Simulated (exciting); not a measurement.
# O K-edge absorption of BaTiO3, all-electron BSE, part 2 of 3

Wanted: the near-edge spectrum and the bound core excitons at the O K edge of BaTiO3.

exciting sodium; X-ray absorption, core-level Bethe-Salpeter equation, exchange and statically screened direct term, Tamm-Dancoff, all-electron LAPW+lo LDA.

So far. Step 3 (A richer basis for the empty states): Against the first ground state the total energy moves by -10 meV an atom and the gap by 0.00 eV.

**4. Screening, kernels and BSE for O atom 3**

The absorber has 2 Ti at 2.00 Å (linear, site symmetry 4/mmm).

Input file input.xml:

```
<input>
  <title>BaTiO3</title>
  <structure speciespath="." autormt="false" epslat="1.0e-5">
    <crystal>
      <basevect>7.5702428539 0.0000000000 0.0000000000</basevect>
      <basevect>0.0000000000 7.5702428539 0.0000000000</basevect>
      <basevect>0.0000000000 0.0000000000 7.5702428539</basevect>
    </crystal>
    <species speciesfile="Ba.xml" rmt="2.341">
      <atom coord="0.5000000000 0.5000000000 0.5000000000"/>
    </species>
    <species speciesfile="Ti.xml" rmt="2.128">
      <atom coord="0.0000000000 0.0000000000 0.0000000000"/>
    </species>
    <species speciesfile="O.xml" rmt="1.543">
      <atom coord="0.0000000000 0.0000000000 0.5000000000"/>
      <atom coord="0.0000000000 0.5000000000 0.0000000000"/>
      <atom coord="0.5000000000 0.0000000000 0.0000000000"/>
    </species>
  </structure>
  <groundstate do="skip" xctype="LDA_PW" ngridk="4 4 4" rgkmax="7" gmaxvr="14" nempty="8" swidth="0.001" maxscl="100" epsengy="1e-5"/>
  <xs xstype="BSE" ngridk="4 4 4" ngridq="4 4 4" vkloff="0.097 0.273 0.493" rgkmax="7" nempty="45" gqmax="3" lmaxapwwf="5" lmaxemat="2" broad="0.01654" tevout="true">
    <energywindow intv="17.997 19.614" points="439"/>
    <screening screentype="full" nempty="65"/>
    <BSE xas="true" xasspecies="3" xasatom="1" xasedge="K" bsetype="singlet" nstlxas="1 41"/>
    <qpointset>
      <qpoint>0 0 0</qpoint>
    </qpointset>
    <plan>
      <doonly task="xsgeneigvec"/>
      <doonly task="writepmatxs"/>
      <doonly task="scrgeneigvec"/>
      <doonly task="scrwritepmat"/>
      <doonly task="screen"/>
      <doonly task="scrcoulint"/>
      <doonly task="exccoulint"/>
    </plan>
  </xs>
</input>
```

Input file input.xml for the last start (plan only):

```
  <plan>
    <doonly task="bse"/>
  </plan>
```

Launch:

```
> OMP_NUM_THREADS=1 mpirun -n 2 exciting
> OMP_NUM_THREADS=2 exciting
```

Numbers of over 12 decimals in the logs are rounded to 6 here.

What it wrote:

```text
| EXCITING SODIUM started for task xsgeneigvec ( 301)                          =
One-shot GS runs for BSE calculations
One-shot GS runs for k+qmt/2 grids
Info(xsgeneigvec): Generating eigenvectors for Q-point      1
Info(xsgeneigvec): Generation of eigenvectors finished
| EXCITING SODIUM started for task writepmatxs ( 320)                          =
Info(writepmatxs): Momentum matrix elements finished
| EXCITING SODIUM started for task scrgeneigvec ( 401)                         =
One-shot GS runs for BSE calculations
One-shot GS runs for k+qmt/2 grids
Info(xsgeneigvec): Generating eigenvectors for Q-point      1
Using screening GS parameters.
Info(xsgeneigvec): Generation of eigenvectors finished
| EXCITING SODIUM started for task scrwritepmat ( 420)                         =
Info(writepmatxs): Momentum matrix elements finished
Info(scrwritepmat): Momentum matrix elements for screening finished
| EXCITING SODIUM started for task screen ( 430)                               =
Info(screenlauncher): Calculating screening for unshifted q-grid.
Info(screenlauncher): Number of q points:      10
Info(screenlauncher): lowest (partially)  unoccupied state:     26
Info(screenlauncher): highest (partially) occupied state  :     25
Info(screenlauncher): number of occupied states considered:   25
Info(screenlauncher): number of unoccupied states considered:   66
Info(screenlauncher): Starting loop over q-points
Info(screenlauncher): Screening for unshifted q-grid finished
Info(screenlauncher): Screening finished
| EXCITING SODIUM started for task scrcoulint ( 440)                           =
Info(scrcoulintlauncher): Setting up screened Coulomb interaction matrix W.
Info(scrcoulintlauncher): Using momentum transfer vectors from list :   1 to  1
Info(scrcoulintlauncher): Calculating screened Coulomb interaction matrix W
Info(scrcoulintlauncher): Momentum transfer list index: iqmt=  1
Info(scrcoulintlauncher): Momentum transfer: vqmtl=   0.000   0.000   0.000
Info(scrcoulintlauncher): Calculating RR block of W
Info(scrcoulint): Inspecting occupations...
Info(setranges_modxs): Number of non-reduced k-points:       64
Info(setranges_modxs): Number of states considered:       71
Info(setranges_modxs): Number of (partially) occupied states:        2
Info(setranges_modxs): Highest (partially) occupied states:       25
Info(setranges_modxs): Number of (partially) unoccupied states:       46
Info(setranges_modxs): Lowest (partially) unoccupied states:       26
Info(scrcoulint): Selecting transitions...
Info(select_transitions): Inspecting transitions in the  band interval:
  lowest occupied state:   1
  highest occupied state:   2
  lowest unoccupied state:  26
  highest unoccupied state:  66
  Opening gap with a scissor of:      0.000/H      0.000/eV
Info(select_transitions): Number of participating transitions:    5248
Info(scrcoulint): Size of file SCCLI will be about     0.208406 GB
Info(scrcoulint): Using q-grid
Info(scrcoulint): Number of reduced q-points:     10
Info(scrcoulint): Number of non-reduced q-points:     64
Info(scrcoulint): Calculating W(G1,G2,qr) fourier coefficients
Info(scrcoulint): Calculating W matrix elements
Info(scrcoulintlauncher): Screened coulomb interaction finished for iqmt=   1
| EXCITING SODIUM started for task exccoulint ( 441)                           =
Info(exccoulintlauncher): Setting up exchange interaction matrix V.
Info(exccoulintlauncher): Using momentum transfer vectors from list :   1 to  1
Info(exccoulintlauncher):Calculating exchange interaction matrix V
Info(exccoulintlauncher): Momentum transfer list index: iqmt=  1
Info(exccoulintlauncher): Momentum transfer: vqmtl=   0.000   0.000   0.000
Info(exccoulintlauncher): Calculating RR block of V
Info(exccoulint): Inspecting occupations...
Info(setranges_modxs): Number of non-reduced k-points:       64
Info(setranges_modxs): Number of states considered:       71
Info(setranges_modxs): Number of (partially) occupied states:        2
Info(setranges_modxs): Highest (partially) occupied states:       25
Info(setranges_modxs): Number of (partially) unoccupied states:       46
Info(setranges_modxs): Lowest (partially) unoccupied states:       26
Info(exccoulint): Selecting transitions...
Info(select_transitions): Inspecting transitions in the  band interval:
  lowest occupied state:   1
  highest occupied state:   2
  lowest unoccupied state:  26
  highest unoccupied state:  66
  Opening gap with a scissor of:      0.000/H      0.000/eV
Info(select_transitions): Number of participating transitions:    5248
Info(exccoulint): Size of file EXCLI will be about     0.208406 GB
Info(exccoulint): Generating plane wave matrix elements for momentum transfer iqmt=   1
  Timing (in seconds)	   :    1010.850
Info(exccoulint): Generating V matrix elements
Info(exccoulint): Zeroing Coulomb potential at G+qmt index:  1
Info(exccoulintlauncher): Exchange interaction finished for iqmt=   1
| EXCITING SODIUM started for task bse ( 445)                                  =
Info(bselauncher): Init time:    1.697370
Info(bselauncher): Setting up and diagonalizing BSE Hamiltonian.
Info(bselauncher): Using momentum transfer vectors from list :   1 to  1
Info(bselauncher): Distributing qmt-points over   1 processes.
Info(bselauncher): BSE type: singlet
Info(bselauncher): Momentum transfer list index: iqmt=  1
Info(bselauncher): Momentum transfer: vqmtl=   0.000   0.000   0.000
Info(bse): Inspecting occupations...
Info(setranges_modxs): Number of non-reduced k-points:       64
Info(setranges_modxs): Number of states considered:       71
Info(setranges_modxs): Number of (partially) occupied states:        2
Info(setranges_modxs): Highest (partially) occupied states:       25
Info(setranges_modxs): Number of (partially) unoccupied states:       46
Info(setranges_modxs): Lowest (partially) unoccupied states:       26
Info(select_transitions): Inspecting transitions in the  band interval:
  lowest occupied state:   1
  highest occupied state:   2
  lowest unoccupied state:  26
  highest unoccupied state:  66
  Opening gap with a scissor of:      0.000/H      0.000/eV
Info(select_transitions): Number of participating transitions:    5248
Info(bse): Selecting transitions...
Info(bse):bsegap (eV):   501.852144
Info(bse): Assembling BSE matrix
  RR/RA blocks of global BSE-Hamiltonian:
  Size of the Hamiltonian:    5248
  Number of k-points:      64
  Distributing matrix to   1 processes
  Local matrix shape   5248 x  5248
Info(bse): max local RAM needed for BSE matrices ~     0.410400 GB
Info(setup_bse_block): Setting up RR part of hamiltonian
Info(setup_bse_block): Singlet spin state
Info(bse): Diagonalizing RR Hamiltonian (TDA)
Info(bse): Invoking Lapack routine ZHEEVR
      5248 eigen solutions found in the interval:
         i1=       1 i2=    5248
Info(bse): Writing excition energies and oscillator strengths to text file.
Info(makespectrum_dist): Making spectrum using formula for coupling with time reversed AR basis.
Info(makespectrum_dist): Using formalism for vanishing momentum transfer.
Info(writederived): Writing quantities derived from the macroscopic dielectric function.
Info(bselauncher): Spectrum finished for iqmt=  1
Info(bselauncher): All done for BSE type singlet
```

The job ended after 47 min (2 MPI ranks of Arm Neoverse V1, shared host).

Wall time by task: xsgeneigvec 33 s, writepmatxs 15 s, scrgeneigvec 31 s, scrwritepmat 8.6 s, screen 6.4 min, scrcoulint 20 min, exccoulint 17 min, bse 1.9 min.

The O K spectrum of O atom 3 (energy from the Kohn–Sham onset, core level to the lowest empty state found on the meshes used, 501.72 eV; the ground-state mesh sets it, and the shifted mesh has its lowest transition 0.13 eV above it; Im ε scaled to the maximum of the singlet run; cut below the end of the band set):

```csv
E (eV),Im ε
-4.5,0.02
-4.0,0.03
-3.5,0.03
-3.0,0.04
-2.5,0.06
-2.0,0.08
-1.5,0.13
-1.0,0.25
-0.5,0.64
0.0,0.99
0.5,0.86
1.0,0.53
1.5,0.50
2.0,0.72
2.5,0.55
3.0,0.48
3.5,0.54
4.0,0.64
4.5,0.71
5.0,0.78
5.5,0.79
6.0,0.80
6.5,0.78
7.0,0.65
7.5,0.47
8.0,0.42
8.5,0.42
9.0,0.43
9.5,0.31
10.0,0.28
10.5,0.31
11.0,0.33
11.5,0.36
12.0,0.49
12.5,0.52
13.0,0.55
13.5,0.75
14.0,0.61
14.5,0.51
15.0,0.47
15.5,0.37
16.0,0.29
16.5,0.24
17.0,0.19
17.5,0.18
18.0,0.21
18.5,0.26
19.0,0.25
19.5,0.24
20.0,0.25
20.5,0.32
21.0,0.30
21.5,0.24
22.0,0.23
22.5,0.20
23.0,0.15
23.5,0.11
24.0,0.11
24.5,0.12
25.0,0.13
25.5,0.13
26.0,0.13
26.5,0.13
```

Maxima (height): -0.1 eV (1.00), 1.9 eV (0.72), 5.9 eV (0.80), 8.8 eV (0.43), 12.3 eV (0.54), 13.6 eV (0.77) and 20.7 eV (0.33); 1 lower ones aren't listed.

The Hamiltonian has 5248 rows. The lowest groups of eigenvalues and the brightest ones, on the scale above (the program counts from the shifted mesh's onset, 0.13 eV higher). Core spinors bring spin-forbidden partners, so dark means forbidden by spin or by symmetry, and the shifted mesh splits states that symmetry would keep together:

```csv
energy (eV),states within 10 meV,relative strength
-0.346,2,8.8e-4
-0.314,2,0.0011
-0.299,2,0.0017
-0.242,2,1.1e-4
-0.223,1,dark
-0.203,1,0.92
-0.163,1,0.99
0.395,4,0.35
1.973,3,1.00
12.181,1,0.67
13.605,2,0.29
13.620,3,0.73
```

**5. Independent particles**

input.xml, as its differences from that of step 4:

```diff
@@ -24,3 +24,3 @@
     <screening screentype="full" nempty="65"/>
-    <BSE xas="true" xasspecies="3" xasatom="1" xasedge="K" bsetype="singlet" nstlxas="1 41"/>
+    <BSE xas="true" xasspecies="3" xasatom="1" xasedge="K" bsetype="IP" nstlxas="1 41"/>
     <qpointset>
@@ -29,9 +29,3 @@
     <plan>
-      <doonly task="xsgeneigvec"/>
-      <doonly task="writepmatxs"/>
-      <doonly task="scrgeneigvec"/>
-      <doonly task="scrwritepmat"/>
-      <doonly task="screen"/>
-      <doonly task="scrcoulint"/>
-      <doonly task="exccoulint"/>
+      <doonly task="bse"/>
     </plan>
```

Launch:

```
> OMP_NUM_THREADS=2 exciting
```

What it wrote:

```text
| EXCITING SODIUM started for task bse ( 445)                                  =
Info(bselauncher): Init time:    1.697268
Info(bselauncher): Setting up and diagonalizing BSE Hamiltonian.
Info(bselauncher): Using momentum transfer vectors from list :   1 to  1
Info(bselauncher): Distributing qmt-points over   1 processes.
Info(bselauncher): BSE type: IP
Info(bselauncher): Momentum transfer list index: iqmt=  1
Info(bselauncher): Momentum transfer: vqmtl=   0.000   0.000   0.000
Info(bse): Inspecting occupations...
Info(setranges_modxs): Number of non-reduced k-points:       64
[...]
highest unoccupied state:  66
  Opening gap with a scissor of:      0.000/H      0.000/eV
Info(select_transitions): Number of participating transitions:    5248
Info(bse): Selecting transitions...
Info(bse):bsegap (eV):   501.852144
Info(bse): IP requested, nothing much to do
Info(bse): Writing excition energies and oscillator strengths to text file.
Info(makespectrum_dist): Making spectrum using formula for coupling with time reversed AR basis.
Info(makespectrum_dist): Using formalism for vanishing momentum transfer.
Info(writederived): Writing quantities derived from the macroscopic dielectric function.
Info(bselauncher): Spectrum finished for iqmt=  1
Info(bselauncher): All done for BSE type IP
```

It took 3 s on 2 threads.

Maxima (height): 1.7 eV (0.78), 5.7 eV (0.76), 7.5 eV (0.77), 9.8 eV (0.52) and 15.5 eV (0.84); 3 lower ones aren't listed. Against the singlet run the r.m.s. difference is 50 %. Moving the earlier curve by +1.6 eV leaves 25 %. The highest maximum lies at 15.5 eV (0.84), against -0.1 eV (1.00).

**6. Exchange alone**

input.xml, as its differences from that of step 5:

```diff
@@ -24,3 +24,3 @@
     <screening screentype="full" nempty="65"/>
-    <BSE xas="true" xasspecies="3" xasatom="1" xasedge="K" bsetype="IP" nstlxas="1 41"/>
+    <BSE xas="true" xasspecies="3" xasatom="1" xasedge="K" bsetype="RPA" nstlxas="1 41"/>
     <qpointset>
```

Launch:

```
> OMP_NUM_THREADS=2 exciting
```

What it wrote:

```text
| EXCITING SODIUM started for task bse ( 445)                                  =
Info(bselauncher): Init time:    1.705093
Info(bselauncher): Setting up and diagonalizing BSE Hamiltonian.
Info(bselauncher): Using momentum transfer vectors from list :   1 to  1
Info(bselauncher): Distributing qmt-points over   1 processes.
Info(bselauncher): BSE type: RPA
Info(bselauncher): Momentum transfer list index: iqmt=  1
Info(bselauncher): Momentum transfer: vqmtl=   0.000   0.000   0.000
Info(bse): Inspecting occupations...
Info(setranges_modxs): Number of non-reduced k-points:       64
[...]
Info(setup_bse_block): Setting up RR part of hamiltonian
Info(setup_bse_block): Using RPA approximation
Info(bse): Diagonalizing RR Hamiltonian (TDA)
Info(bse): Invoking Lapack routine ZHEEVR
      5248 eigen solutions found in the interval:
         i1=       1 i2=    5248
Info(bse): Writing excition energies and oscillator strengths to text file.
Info(makespectrum_dist): Making spectrum using formula for coupling with time reversed AR basis.
Info(makespectrum_dist): Using formalism for vanishing momentum transfer.
Info(writederived): Writing quantities derived from the macroscopic dielectric function.
Info(bselauncher): Spectrum finished for iqmt=  1
Info(bselauncher): All done for BSE type RPA
```

Elapsed: 1.9 min, on 2 threads.

Maxima (height): 1.7 eV (0.76), 5.7 eV (0.75), 7.5 eV (0.76), 9.8 eV (0.52) and 15.6 eV (0.86); 3 lower ones aren't listed. The spectrum differs from the independent-particle run by 3 % r.m.s.

**7. Broadening**

Changed against the first singlet run: half width (eV) from 0.45 to 1.35.

input.xml, as its differences from that of step 6:

```diff
@@ -21,6 +21,6 @@
   <groundstate do="skip" xctype="LDA_PW" ngridk="4 4 4" rgkmax="7" gmaxvr="14" nempty="8" swidth="0.001" maxscl="100" epsengy="1e-5"/>
-  <xs xstype="BSE" ngridk="4 4 4" ngridq="4 4 4" vkloff="0.097 0.273 0.493" rgkmax="7" nempty="45" gqmax="3" lmaxapwwf="5" lmaxemat="2" broad="0.01654" tevout="true">
+  <xs xstype="BSE" ngridk="4 4 4" ngridq="4 4 4" vkloff="0.097 0.273 0.493" rgkmax="7" nempty="45" gqmax="3" lmaxapwwf="5" lmaxemat="2" broad="0.04961" tevout="true">
     <energywindow intv="17.997 19.614" points="439"/>
     <screening screentype="full" nempty="65"/>
-    <BSE xas="true" xasspecies="3" xasatom="1" xasedge="K" bsetype="RPA" nstlxas="1 41"/>
+    <BSE xas="true" xasspecies="3" xasatom="1" xasedge="K" bsetype="singlet" nstlxas="1 41"/>
     <qpointset>
```

Launch:

```
> OMP_NUM_THREADS=2 exciting
```

What it wrote:

```text
| EXCITING SODIUM started for task bse ( 445)                                  =
Info(bselauncher): Init time:    1.696579
Info(bselauncher): Setting up and diagonalizing BSE Hamiltonian.
Info(bselauncher): Using momentum transfer vectors from list :   1 to  1
Info(bselauncher): Distributing qmt-points over   1 processes.
Info(bselauncher): BSE type: singlet
Info(bselauncher): Momentum transfer list index: iqmt=  1
Info(bselauncher): Momentum transfer: vqmtl=   0.000   0.000   0.000
Info(bse): Inspecting occupations...
[...]
Info(setup_bse_block): Setting up RR part of hamiltonian
Info(setup_bse_block): Singlet spin state
Info(bse): Diagonalizing RR Hamiltonian (TDA)
Info(bse): Invoking Lapack routine ZHEEVR
      5248 eigen solutions found in the interval:
         i1=       1 i2=    5248
Info(bse): Writing excition energies and oscillator strengths to text file.
Info(makespectrum_dist): Making spectrum using formula for coupling with time reversed AR basis.
Info(makespectrum_dist): Using formalism for vanishing momentum transfer.
Info(writederived): Writing quantities derived from the macroscopic dielectric function.
Info(bselauncher): Spectrum finished for iqmt=  1
Info(bselauncher): All done for BSE type singlet
```

Run time: 1.9 min. Hardware: 2 threads.

Against the singlet run the r.m.s. difference is 23 %. The highest maximum lies at 5.5 eV (0.65), against -0.1 eV (1.00). Only the width of each line changes; the area stays. A table step wider than the lines misses their tops.

```csv
E (eV),first run,this run
-11.0,0.01,0.02
-10.0,0.01,0.02
-9.0,0.01,0.03
-8.0,0.01,0.03
-7.0,0.01,0.04
-6.0,0.02,0.05
-5.0,0.02,0.06
-4.0,0.03,0.08
-3.0,0.04,0.12
-2.0,0.08,0.20
-1.0,0.25,0.36
0.0,0.99,0.56
1.0,0.53,0.56
2.0,0.72,0.55
3.0,0.48,0.54
4.0,0.64,0.59
5.0,0.78,0.64
6.0,0.80,0.64
7.0,0.65,0.56
8.0,0.42,0.46
9.0,0.43,0.41
10.0,0.28,0.37
11.0,0.33,0.38
12.0,0.49,0.44
13.0,0.55,0.49
14.0,0.61,0.49
15.0,0.47,0.41
16.0,0.29,0.32
17.0,0.19,0.26
18.0,0.21,0.24
19.0,0.25,0.25
20.0,0.25,0.25
21.0,0.30,0.25
22.0,0.23,0.21
23.0,0.15,0.17
24.0,0.11,0.15
25.0,0.13,0.14
26.0,0.13,0.15
```

[end of part 2 of 3]

[Banner, clock and machine lines of the logs are left out without a mark of their own.]

[Logs are printed without paths, hosts, clocks, repeated set-up lines and the standing remarks that a program may print on its own settings, such as how far it seeks lower states.]

[Hosts, paths, dates, database ids (printed as entryN), source tags and the programs' standing remarks are cut or masked in the printed files.]
